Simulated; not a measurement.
Records of electronic-structure calculations.

### BePd (Pm-3m): phonons and vibrational spectra

It takes space group Pm-3m (No. 221, cubic). The conventional cell has a = 2.798 Å, b = 2.798 Å, c = 2.798 Å, α = 90.00°, β = 90.00°, γ = 90.00°. Nearest to Be lie 8 Pd at 2.42 Å. Pd has 8 Be at 2.42 Å nearest. Farther neighbours are not listed.

```
method                                                  : DFT PBEsol, scalar-relativistic, plane waves, PAW
program                                                 : unnamed code
settings of one run                                     : cutoff 420 eV, 16×16×16 k-mesh, 4×4×4 q-mesh, Methfessel-Paxton occupations, smearing width 0.15 eV
cost                                                    : 3 runs, 5.3 min in all on 4 threads of Arm Neoverse V1, shared host (the runs of this entry)
notes                                                   : With no gap, or one that is small against the smearing, the frequencies hang on the k mesh and the smearing, most of all near Kohn anomalies. These are harmonic frequencies at zero temperature: anharmonic shifts, linewidths and thermal expansion are left out.
space group (within 0.01 Å)                             : Pm-3m
volume per atom                                         : 10.9 Å³
electronic character                                    : no gap on this mesh
highest optical mode at the zone centre (no LO-TO term) : 380 cm⁻¹
lowest optical zone-centre mode                         : 380 cm⁻¹
lowest mode on the q mesh (acoustic modes at Γ apart)   : 80.8 cm⁻¹
highest frequency on the path or at a solved wavevector : 466 cm⁻¹
zero-point energy per atom                              : 50.5 meV
heat capacity at 300 K                                  : 21.2 J/(mol atoms K)
vibrational entropy at 300 K                            : 23.9 J/(mol atoms K)
Debye temperature (second moment)                       : 560 K
imaginary modes on the 4×4×4 q mesh                     : none
```

The structure is a minimum as far as tested: no mode is imaginary at the 10 irreducible wavevectors of the 4×4×4 mesh, and the softest away from the acoustic zeros lies at 81 cm⁻¹. The optical modes at Γ form one degenerate level at 380 cm⁻¹.

[Logs are printed without paths, hosts, clocks, repeated set-up lines and the standing remarks that a program may print on its own settings, such as how far it seeks lower states.]

[Hosts, paths, dates, database ids (printed as entryN), source tags and the programs' standing remarks are cut or masked in the printed files.]
